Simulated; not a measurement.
**The vacancy V_Cl (site 1) in K2SnCl6 (P2_1/c) at charge −1**

One charge state (−1) of a vacancy in K2SnCl6 (P2_1/c), run in a cell of 54 host atoms with 1 Cl taken out.

Method: plane-wave PAW DFT, PBEsol; relaxation and single points of a defect supercell at fixed charge in a uniform background.

**1. Starting point**

The cell holds 53 atoms: 12 K, 6 Sn and 35 Cl. Cell: a = 15.861 Å, b = 10.129 Å, c = 12.111 Å, α = 66.5°, β = 120.6°, γ = 106.8°. It derives from K2SnCl6 (space group P2_1/c). Nearest the centre at fractional (0.389, 0.604, 0.242): Sn17 at 2.44 Å, K4 at 3.19 Å, K7 at 3.20 Å, Cl41 at 3.45 Å, Cl46 at 3.46 Å, Cl19 at 3.47 Å, Cl22 at 3.47 Å, Cl29 at 3.71 Å. The cell carries charge −1.

The host's dielectric constants go in as inputs: 2.87 for the electrons alone, principal values (5.71, 6.14, 6.27) with the ions, from a response run on this crystal (DFPT, PBEsol) at that run's own cell.

The cell's shortest repeat is 10.1 Å.

**2. Relaxing the atoms, PBEsol**

Each atom starts 0.05 Å or so off its site in a random direction. Forces are taken at one point at (¼, ¼, ¼). The cell holds 1 electron more than the neutral one, with a uniform background that keeps it neutral on the whole.

qm1.relax/input.yaml

```yaml
crystal:
  lattice:
    - [14.09296941, 7.27671079, 0.02961497]
    - [-7.0464847, 7.27671079, -0.01480748]
    - [-6.96944623, 0.0, 9.90513841]
  atoms:
    - { symbol: K, position: [0.05718115, 0.38136179, 0.7491195] }
    - { symbol: K, position: [0.39051448, 0.04802845, 0.7491195] }
    - { symbol: K, position: [0.72384781, 0.71469512, 0.7491195] }
    - { symbol: K, position: [0.27615219, 0.28530488, 0.2508805] }
    - { symbol: K, position: [0.60948552, 0.95197155, 0.2508805] }
    - { symbol: K, position: [0.94281885, 0.61863821, 0.2508805] }
    - { symbol: K, position: [0.26481919, 0.79663787, 0.2491195] }
    - { symbol: K, position: [0.59815252, 0.46330454, 0.2491195] }
    - { symbol: K, position: [0.93148586, 0.12997121, 0.2491195] }
    - { symbol: K, position: [0.06851414, 0.87002879, 0.7508805] }
    - { symbol: K, position: [0.40184748, 0.53669546, 0.7508805] }
    - { symbol: K, position: [0.73518081, 0.20336213, 0.7508805] }
    - { symbol: Sn, position: [0.16666667, 0.33333333, 0.5] }
    - { symbol: Sn, position: [0.5, 0.0, 0.5] }
    - { symbol: Sn, position: [0.83333333, 0.66666667, 0.5] }
    - { symbol: Sn, position: [0.0, 0.0, 0.0] }
    - { symbol: Sn, position: [0.33333333, 0.66666667, 0.0] }
    - { symbol: Sn, position: [0.66666667, 0.33333333, 0.0] }
    - { symbol: Cl, position: [0.16615857, 0.55672598, 0.96869942] }
    - { symbol: Cl, position: [0.4994919, 0.22339265, 0.96869942] }
    - { symbol: Cl, position: [0.83282523, 0.89005931, 0.96869942] }
    - { symbol: Cl, position: [0.29228146, 0.90087267, 0.96415907] }
    - { symbol: Cl, position: [0.62561479, 0.56753934, 0.96415907] }
    - { symbol: Cl, position: [0.95894813, 0.23420601, 0.96415907] }
    - { symbol: Cl, position: [0.18423554, 0.59287992, 0.46869942] }
    - { symbol: Cl, position: [0.51756887, 0.25954658, 0.46869942] }
    - { symbol: Cl, position: [0.8509022, 0.92621325, 0.46869942] }
    - { symbol: Cl, position: [0.1490978, 0.07378675, 0.53130058] }
    - { symbol: Cl, position: [0.48243113, 0.74045342, 0.53130058] }
    - { symbol: Cl, position: [0.81576446, 0.40712008, 0.53130058] }
    - { symbol: Cl, position: [0.3301787, 0.97666716, 0.46415907] }
    - { symbol: Cl, position: [0.66351204, 0.64333383, 0.46415907] }
    - { symbol: Cl, position: [0.99684537, 0.3100005, 0.46415907] }
    - { symbol: Cl, position: [0.00315463, 0.6899995, 0.53584093] }
    - { symbol: Cl, position: [0.33648796, 0.35666617, 0.53584093] }
    - { symbol: Cl, position: [0.6698213, 0.02333284, 0.53584093] }
    - { symbol: Cl, position: [0.27771321, 0.72975885, 0.75807086] }
    - { symbol: Cl, position: [0.61104654, 0.39642552, 0.75807086] }
    - { symbol: Cl, position: [0.94437988, 0.06309219, 0.75807086] }
    - { symbol: Cl, position: [0.04105187, 0.76579399, 0.03584093] }
    - { symbol: Cl, position: [0.37438521, 0.43246066, 0.03584093] }
    - { symbol: Cl, position: [0.70771854, 0.09912733, 0.03584093] }
    - { symbol: Cl, position: [0.05562012, 0.93690781, 0.24192914] }
    - { symbol: Cl, position: [0.72228679, 0.27024115, 0.24192914] }
    - { symbol: Cl, position: [0.16717477, 0.10994069, 0.03130058] }
    - { symbol: Cl, position: [0.5005081, 0.77660735, 0.03130058] }
    - { symbol: Cl, position: [0.83384143, 0.44327402, 0.03130058] }
    - { symbol: Cl, position: [0.22726817, 0.2802039, 0.74192914] }
    - { symbol: Cl, position: [0.5606015, 0.94687056, 0.74192914] }
    - { symbol: Cl, position: [0.89393483, 0.61353723, 0.74192914] }
    - { symbol: Cl, position: [0.10606517, 0.38646277, 0.25807086] }
    - { symbol: Cl, position: [0.4393985, 0.05312944, 0.25807086] }
    - { symbol: Cl, position: [0.77273183, 0.7197961, 0.25807086] }
  host:
    repeats: [1, 1, 1]
    atoms:
      - { symbol: K, position: [0.05718115, 0.38136179, 0.7491195] }
      - { symbol: K, position: [0.39051448, 0.04802845, 0.7491195] }
      # ... 52 more atoms of the perfect host
total_charge: -1
basis:
  ecutwfc: 420
  xc_grid: 2
hamiltonian:
  xc: pbesol
kpoints:
  mp_grid: { grid: [1, 1, 1], shift: [0.25, 0.25, 0.25] }
scf:
  occupations: { method: fixed }
  max_iter: 100
output:
  forces: true
  charged_corrections:
    epsilon: 2.87
    static_epsilon: [[6.18, 0.0, -0.06], [0.0, 5.71, 0.0], [-0.06, 0.0, 6.23]]
    defect_position: [0.388953, 0.603574, 0.241929]
relax:
  f_tol: 0.02
  max_steps: 80
  random_displacement: { amplitude: 0.05, seed: 9270 }
checkpoint:
  write: "../qm1.relax.run"
  compress: false
  write_wavefunctions: true
  write_every: 100000
```

Command:

```bash
> dft run input.yaml --threads 4 --pin off --max-ram 7536MiB --backend cpu --events-out ev --progress --plain --runs-dir out
```

Numbers of over 12 decimals in the logs are rounded to 6 here.

What it wrote:

```text
[... repeated set-up lines and file paths are left out, and long positions are rounded to six places ...]
Engine: dft, aarch64-unknown-linux-gnu
Pseudopotentials: kind: paw
Pseudopotential: K, paw, valence charge 9, recommended cutoff 420 eV (normal), K.paw
Pseudopotential: Sn, paw, valence charge 14, recommended cutoff 420 eV (normal), Sn.paw
Pseudopotential: Cl, paw, valence charge 7, recommended cutoff 420 eV (normal), Cl.paw
Functional definition: PBEsol
  exchange = pbesol_x
  correlation = pbesol_c
Crystal: 53 atoms, lattice volume = 1525.918 Å³
Basis set: ecut = 420 eV, 29843 PW (Γ), exchange–correlation on 216×144×162 points (8 copies of the dense FFT grid, shifted against one another)
Bands: 272, of which v1, the nominal top of the filled ones, is band 219 counted from 1 (218 counted from 0)
Symmetry: 1 space group operations
k-points: 1
Non-local potential: K, projectors of the file, l = 0: 3, l = 1: 2, l = 2: 2
Non-local potential: Sn, projectors of the file, l = 0: 2, l = 1: 2, l = 2: 2, l = 3: 2
Non-local potential: Cl, projectors of the file, l = 0: 2, l = 1: 2, l = 2: 2
PAW form: soft (Blöchl's): semilocal exchange-correlation on the pseudo side does not see the compensation charge
PAW frozen core: K, regenerated for the run's functional, and the local potential with it (the file was generated under x = pbe(κ = 0.804, μ = 0.219515), c = pbe(β = 0.066725))
PAW frozen core: Sn, regenerated for the run's functional, and the local potential with it (the file was generated under x = pbe(κ = 0.804, μ = 0.219515), c = pbe(β = 0.066725))
PAW frozen core: Cl, regenerated for the run's functional, and the local potential with it (the file was generated under x = pbe(κ = 0.804, μ = 0.219515), c = pbe(β = 0.066725))
PAW one-centre angular grid: K, 110 points (default); XC on 64 Gauss nodes
PAW one-centre angular grid: Sn, 590 points (default); XC on 64 Gauss nodes
PAW one-centre angular grid: Cl, 110 points (default); XC on 64 Gauss nodes
Initial density: superposition of atomic densities (neutral atoms scaled as one to the charged cell's electrons: chi_scale 0, normalization atom), corrected by the library's trained network
Initial wavefunctions: pseudopotential atomic-orbital guess
Functional: x = pbesol(κ = 0.804, μ = 0.123457), c = pbesol(β = 0.046)
SCF iter   1: F=—  HF=-91092.840703 eV  |F-HF|=—  |Δ(HF+E_count)|=         —  Δρ=9.21e-3  dr2=4.73e0  ethr=1.77e-3  ⟨swp⟩=5.0  Hψ=874  notcnv=0  defer=51
preconditioner: auto → Resta (q_TF=auto, 2.216 Å⁻¹)  ε∞=2.9  [insulator: Δε(μ)=1.245 eV  Ē_g=12.908 eV  n_scr=286 (ndim 8)  ℏωp=17.9 eV  f_vac=0.083  ε∞_Penn≈2.9]
SCF iter   2: F=—  HF=-91091.632730 eV  |F-HF|=—  |Δ(HF+E_count)|=    1.21e0  Δρ=4.42e-3  dr2=7.29e-1  ethr=1.08e-3  ⟨swp⟩=3.0  Hψ=477  notcnv=0  defer=51
SCF iter   3: F=—  HF=-91091.644043 eV  |F-HF|=—  |Δ(HF+E_count)|=   1.13e-2  Δρ=3.63e-3  dr2=1.04e0  ethr=1.67e-4  ⟨swp⟩=3.0  Hψ=477  notcnv=0  defer=51
SCF iter   4: F=—  HF=-91091.795743 eV  |F-HF|=—  |Δ(HF+E_count)|=   1.52e-1  Δρ=8.43e-3  dr2=6.00e0  ethr=1.67e-4  ⟨swp⟩=2.0  Hψ=327  notcnv=0  defer=51  recentre
SCF iter   5: F=—  HF=-91091.544514 eV  |F-HF|=—  |Δ(HF+E_count)|=   2.51e-1  Δρ=2.89e-3  dr2=5.44e-1  ethr=1.67e-4  ⟨swp⟩=2.0  Hψ=293  notcnv=0  defer=49
SCF iter   6: F=—  HF=-91091.528653 eV  |F-HF|=—  |Δ(HF+E_count)|=   1.59e-2  Δρ=1.11e-3  dr2=1.15e-1  ethr=1.24e-4  ⟨swp⟩=2.0  Hψ=227  notcnv=0  defer=48
SCF iter   7: F=—  HF=-91091.528429 eV  |F-HF|=—  |Δ(HF+E_count)|=   2.24e-4  Δρ=1.11e-3  dr2=1.13e-1  ethr=2.63e-5  ⟨swp⟩=1.0  Hψ=224  notcnv=0  defer=48
SCF iter   8: F=—  HF=-91091.526279 eV  |F-HF|=—  |Δ(HF+E_count)|=   2.15e-3  Δρ=8.98e-4  dr2=7.39e-2  ethr=2.59e-5  ⟨swp⟩=1.0  Hψ=224  notcnv=0  defer=48
SCF iter   9: F=—  HF=-91091.523996 eV  |F-HF|=—  |Δ(HF+E_count)|=   2.28e-3  Δρ=6.25e-4  dr2=3.59e-2  ethr=1.69e-5  ⟨swp⟩=1.0  Hψ=224  notcnv=0  defer=48
SCF iter  10: F=—  HF=-91091.522334 eV  |F-HF|=—  |Δ(HF+E_count)|=   1.66e-3  Δρ=4.00e-4  dr2=1.44e-2  ethr=8.20e-6  ⟨swp⟩=1.0  Hψ=292  notcnv=0  defer=48
SCF iter  11: F=—  HF=-91091.520883 eV  |F-HF|=—  |Δ(HF+E_count)|=   1.45e-3  Δρ=1.87e-4  dr2=3.16e-3  ethr=3.30e-6  ⟨swp⟩=1.0  Hψ=224  notcnv=0  defer=48
SCF iter  12: F=—  HF=-91091.521855 eV  |F-HF|=—  |Δ(HF+E_count)|=   9.72e-4  Δρ=2.01e-5  dr2=1.96e-5  ethr=7.21e-7  ⟨swp⟩=1.0  Hψ=224  notcnv=0  defer=48
SCF iter  13: F=—  HF=-91091.521863 eV  |F-HF|=—  |Δ(HF+E_count)|=   8.09e-6  Δρ=1.55e-5  dr2=1.79e-5  ethr=2.28e-9  ⟨swp⟩=5.0  Hψ=981  notcnv=0
SCF iter  14: F=-91091.521861 eV  HF=-91091.521862 eV  |F-HF|=1.52e-6  |Δ(HF+E_count)|=   1.16e-6  Δρ=5.80e-6  dr2=1.83e-6  ethr=2.28e-9  ⟨swp⟩=3.0  Hψ=808  notcnv=0
SCF 1 converged in 14 iterations: F = -91091.521861 eV  dr2 = 1.83e-6
  greatest PAW one-centre occupation: 0.994 electrons in one spin orbital (limit 2), on the Sn atom at site 16 (counted from 0), in its partial waves of l = 2
relax step   1: F+E_penalty+E_count = -91091.52186078 eV  Δ(F+E_penalty+E_count) = +0.000e0 eV  max|allowed force component| = 1.746e0 eV/Å  Δτ_max = 0.0000 Å  (14 SCF iters, dr2 threshold 1.00e-5 eV, accepted)
[... the SCF cycles and remarks between the steps are left out from here to the last step ...]
relax step   2: F+E_penalty+E_count = -91092.48789499 eV  Δ(F+E_penalty+E_count) = -9.660e-1 eV  max|allowed force component| = 6.278e-1 eV/Å  Δτ_max = 0.1956 Å  (6 SCF iters, dr2 threshold 1.00e-4 eV, accepted)
relax step   3: F+E_penalty+E_count = -91092.85153563 eV  Δ(F+E_penalty+E_count) = -3.636e-1 eV  max|allowed force component| = 3.427e-1 eV/Å  Δτ_max = 0.2000 Å  (6 SCF iters, dr2 threshold 2.46e-5 eV, accepted)
relax step   4: F+E_penalty+E_count = -91092.94551524 eV  Δ(F+E_penalty+E_count) = -9.398e-2 eV  max|allowed force component| = 1.177e-1 eV/Å  Δτ_max = 0.0979 Å  (5 SCF iters, dr2 threshold 1.52e-5 eV, accepted)
relax step   5: F+E_penalty+E_count = -91092.97383507 eV  Δ(F+E_penalty+E_count) = -2.832e-2 eV  max|allowed force component| = 1.054e-1 eV/Å  Δτ_max = 0.1022 Å  (6 SCF iters, dr2 threshold 1.63e-6 eV, accepted)
relax step   6: F+E_penalty+E_count = -91092.98160665 eV  Δ(F+E_penalty+E_count) = -7.772e-3 eV  max|allowed force component| = 7.517e-2 eV/Å  Δτ_max = 0.1023 Å  (6 SCF iters, dr2 threshold 1.31e-6 eV, accepted)
relax step   7: F+E_penalty+E_count = -91092.98531982 eV  Δ(F+E_penalty+E_count) = -3.713e-3 eV  max|allowed force component| = 2.601e-2 eV/Å  Δτ_max = 0.0284 Å  (5 SCF iters, dr2 threshold 2.87e-6 eV, accepted)
relax step   8: F+E_penalty+E_count = -91092.98809011 eV  Δ(F+E_penalty+E_count) = -2.770e-3 eV  max|allowed force component| = 2.217e-2 eV/Å  Δτ_max = 0.0670 Å  (7 SCF iters, accepted)
relax step   9: F+E_penalty+E_count = -91092.98310470 eV  Δ(F+E_penalty+E_count) = +4.985e-3 eV  max|allowed force component| = 8.561e-2 eV/Å  Δτ_max = 0.1216 Å  (7 SCF iters, rejected (line search))
SCF iter   1: F=—  HF=-91093.006852 eV  |F-HF|=—  |Δ(HF+E_count)|=         —  Δρ=1.47e-3  dr2=5.37e-2  ethr=1.03e-4  ⟨swp⟩=5.0  Hψ=526  notcnv=0  defer=51
SCF iter   2: F=—  HF=-91092.989901 eV  |F-HF|=—  |Δ(HF+E_count)|=   1.70e-2  Δρ=5.20e-4  dr2=6.67e-3  ethr=1.23e-5  ⟨swp⟩=2.0  Hψ=503  notcnv=0  defer=51
SCF iter   3: F=—  HF=-91092.987760 eV  |F-HF|=—  |Δ(HF+E_count)|=   2.14e-3  Δρ=1.66e-4  dr2=4.57e-4  ethr=1.52e-6  ⟨swp⟩=2.0  Hψ=435  notcnv=0  defer=51
SCF iter   4: F=—  HF=-91092.987691 eV  |F-HF|=—  |Δ(HF+E_count)|=   6.95e-5  Δρ=3.57e-5  dr2=3.35e-5  ethr=1.04e-7  ⟨swp⟩=2.0  Hψ=438  notcnv=0  defer=48
SCF iter   5: F=—  HF=-91092.989036 eV  |F-HF|=—  |Δ(HF+E_count)|=   1.35e-3  Δρ=1.39e-5  dr2=3.05e-6  ethr=7.65e-9  ⟨swp⟩=2.0  Hψ=406  notcnv=0  defer=48
SCF iter   6: F=—  HF=-91092.989040 eV  |F-HF|=—  |Δ(HF+E_count)|=   3.50e-6  Δρ=3.29e-6  dr2=2.72e-7  ethr=6.96e-10  ⟨swp⟩=2.0  Hψ=436  notcnv=0  defer=48
SCF iter   7: F=-91092.989040 eV  HF=-91092.989040 eV  |F-HF|=3.35e-8  |Δ(HF+E_count)|=   1.44e-7  Δρ=1.02e-6  dr2=2.15e-8  ethr=2.28e-11  ⟨swp⟩=5.0  Hψ=996  notcnv=0
SCF 10 converged in 7 iterations: F = -91092.989040 eV  dr2 = 2.15e-8
relax step  10: F+E_penalty+E_count = -91092.98903987 eV  Δ(F+E_penalty+E_count) = -9.498e-4 eV  max|allowed force component| = 1.117e-2 eV/Å  Δτ_max = 0.0476 Å  (7 SCF iters, accepted)
NSCF: frozen V_eff on 1 k-points
the band table was solved once a step of the walk had ended and its energy, with any forces and stress, was formed, with the checks that follow a solve (1368 applications of the Hamiltonian). They found nothing against the state; [...]
SCF converged after 7 iterations
Free energy (F): -91092.989040 eV
Harris-Foulkes:  -91092.989040 eV  (|F-HF|=3.35e-8)
Internal energy: -91092.989040 eV  (E = F + TS)
E sigma→0 (E₀):  -91092.989040 eV
Fermi energy:    3.252026 eV
--- Per-component energies (eV) ---
  E_band       = -3179.296275
  E_kinetic    = 9808.866552
  E_local      = -26337.106328  (includes V_loc(G=0)·N_el)
  E_nonlocal   = 1005.198603
  E_hartree    = 10786.005819
  E_xc         = -7580.623330
  E_vxc        = -6788.415070  (∫ρ·V_xc dr)
  E_paw        = -56030.025787  (= ΣΔE_a)
  E_vpaw       = -2439.855988  (= ΣTr[D̂ρ^β])
  E_aug_tail   = 0.003246  (compensation charges beyond the density's cutoff)
  E_ewald      = -22751.056600
  E_core_change = 5.748784  (= ΣΔE_core)
  E_smearing   = -0.000000  (= −TS)
  E_closure    = 0.000000  (closes the sum)
  E_deformation_potential = -9.911776  (in the stress; not in F)
  Σ components = -91092.989040   (vs F -91092.989040, Δ=0.00e0)
--- Forces (eV/Å), atoms counted from 1 ---
  atom   1  K      0.00000487    -0.00035209     0.00183679
  atom   2  K     -0.00116321    -0.00134916    -0.00205140
  [... 1 atom left out ...]
  atom   4  K      0.00001831    -0.00141779     0.00000820
  [... 2 atoms left out ...]
  atom   7  K      0.00322805     0.00031797    -0.00022587
  [... 9 atoms left out ...]
  atom  17  Sn    -0.00737584     0.00717513    -0.01117190
  [... 1 atom left out ...]
  atom  19  Cl     0.00257332     0.00492569     0.00062488
  [... 2 atoms left out ...]
  atom  22  Cl     0.00851345    -0.00876532     0.00165896
  [... 6 atoms left out ...]
  atom  29  Cl    -0.00050344     0.00167288     0.00529075
  [... 2 atoms left out ...]
  atom  32  Cl     0.00605133    -0.00129457    -0.00083534
  [... 2 atoms left out ...]
  atom  35  Cl     0.00208198     0.00510101    -0.00326619
  [... 5 atoms left out ...]
  atom  41  Cl    -0.00275943    -0.00044196     0.00134574
  [... 4 atoms left out ...]
  atom  46  Cl    -0.00190597    -0.00156290     0.00216928
  [... 7 atoms left out ...]
  max |Σ_I F_I| component: 2.96e-5 eV/Å
--- Charged-cell corrections in eV (Makov–Payne, q = -1.000 e, ε = [[6.180, 0.000, -0.060], [0.000, 5.710, 0.000], [-0.060, 0.000, 6.230]]) ---
  F (periodic)     = -91092.989040  (uncorrected; the corrections below are reported, never added to it)
  E_corr1          = +0.288412  (monopole, q²α_M/2ε̄L, of the cell on which ε is isotropic)
  F Makov-Payne    = -91092.700628  (F + E_corr1; no measured alignment; for a localised charge, not one spread in a band: unchecked)
  no potential alignment in this run, which stands beside a crystal: run the host's input off dft write-host-input, and read the two finished runs by dft place-levels (neither reads a slab, a wire or a sheet, whose cell leaves a vacuum)
--- Band table (eV) ---
  k-point 0: bands = ["-25.9235", "-25.8971", "-25.8941", "-25.8653", [... 264 left out ...] "10.0836", "10.1197", "10.1350", "10.1796"]
--- Relaxed structure (10 steps of the walk, 9 accepted, 0 SCFs on fresh bases) ---
  F+E_penalty+E_count = -91092.98903987 eV   max|allowed force component| = 1.117e-2 eV/Å
  atoms:
    - { symbol: K, position: [0.078027, 0.390270, 0.772523] }
    - { symbol: K, position: [0.380757, 0.029286, 0.767349] }
    [... 1 atom left out ...]
    - { symbol: K, position: [0.271726, 0.289070, 0.238957] }
    [... 2 atoms left out ...]
    - { symbol: K, position: [0.258879, 0.806852, 0.236688] }
    [... 9 atoms left out ...]
    - { symbol: Sn, position: [0.339583, 0.656736, 0.037735] }
    [... 1 atom left out ...]
    - { symbol: Cl, position: [0.149320, 0.538419, 0.986938] }
    [... 2 atoms left out ...]
    - { symbol: Cl, position: [0.290315, 0.921774, 0.973247] }
    [... 6 atoms left out ...]
    - { symbol: Cl, position: [0.479005, 0.736233, 0.535779] }
    [... 2 atoms left out ...]
    - { symbol: Cl, position: [0.657833, 0.647361, 0.449433] }
    [... 2 atoms left out ...]
    - { symbol: Cl, position: [0.336700, 0.348220, 0.531208] }
    [... 5 atoms left out ...]
    - { symbol: Cl, position: [0.374818, 0.404942, 0.044411] }
    [... 4 atoms left out ...]
    - { symbol: Cl, position: [0.511664, 0.782031, 0.025897] }
    [... 7 atoms left out ...]
```

Elapsed: 2.2 min, on 4 threads of Arm Neoverse V2, shared host; peak memory 2.5 GiB; 8.6 min of CPU time.

Relaxation path:

| step | energy less that of the first step (eV) | largest force component (eV/Å) |
| --- | --- | --- |
| 1 | 0.0000 | 1.7462 |
| 2 | -0.9660 | 0.6278 |
| 3 | -1.3297 | 0.3427 |
| 4 | -1.4237 | 0.1177 |
| 5 | -1.4520 | 0.1054 |
| 6 | -1.4597 | 0.0752 |
| 7 | -1.4635 | 0.0260 |
| 8 | -1.4662 | 0.0222 |
| 9 | -1.4612 | 0.0856 |
| 10 | -1.4672 | 0.0112 |

Relaxation step 9 was tried and not accepted.

The atoms that moved most (Å, from the sites as typed, ahead of the random displacement, the mean shift of all atoms taken out):

```csv
atom,dx,dy,dz,length
K11,-0.328,0.129,0.240,0.427
Sn17,-0.104,-0.021,0.376,0.391
Cl19,-0.234,-0.249,0.183,0.388
Cl37,-0.250,-0.159,0.244,0.384
K1,0.069,0.223,0.235,0.331
K10,0.223,-0.103,0.219,0.329
K2,-0.131,-0.201,0.183,0.302
Cl22,-0.237,0.144,0.092,0.292
```

The largest force component ends at 0.0112 eV/Å, within the tolerance of 0.02 eV/Å. The energy fell by 1.47 eV, counted from the randomly displaced start.

The atoms nearest to the centre after the run:

```
atom  distance (Å)
Sn17         2.055
  K4         3.196
  K7         3.273
Cl19         3.554
Cl22         3.574
Cl41         3.586
Cl46         3.645
Cl32         3.684
```

(Continued in part 2 of 2.)

[Logs are printed without paths, hosts, clocks, repeated set-up lines and the standing remarks that a program may print on its own settings, such as how far it seeks lower states.]

[Hosts, paths, dates, database ids (printed as entryN), source tags and the programs' standing remarks are cut or masked in the printed files.]

[A defect's name tells the site on which it was built; relaxed atoms can leave that site.]

[For some hosts the program warned that the k-mesh of the response run may be too coarse for force constants and the static dielectric constant; such warnings are not shown here.]
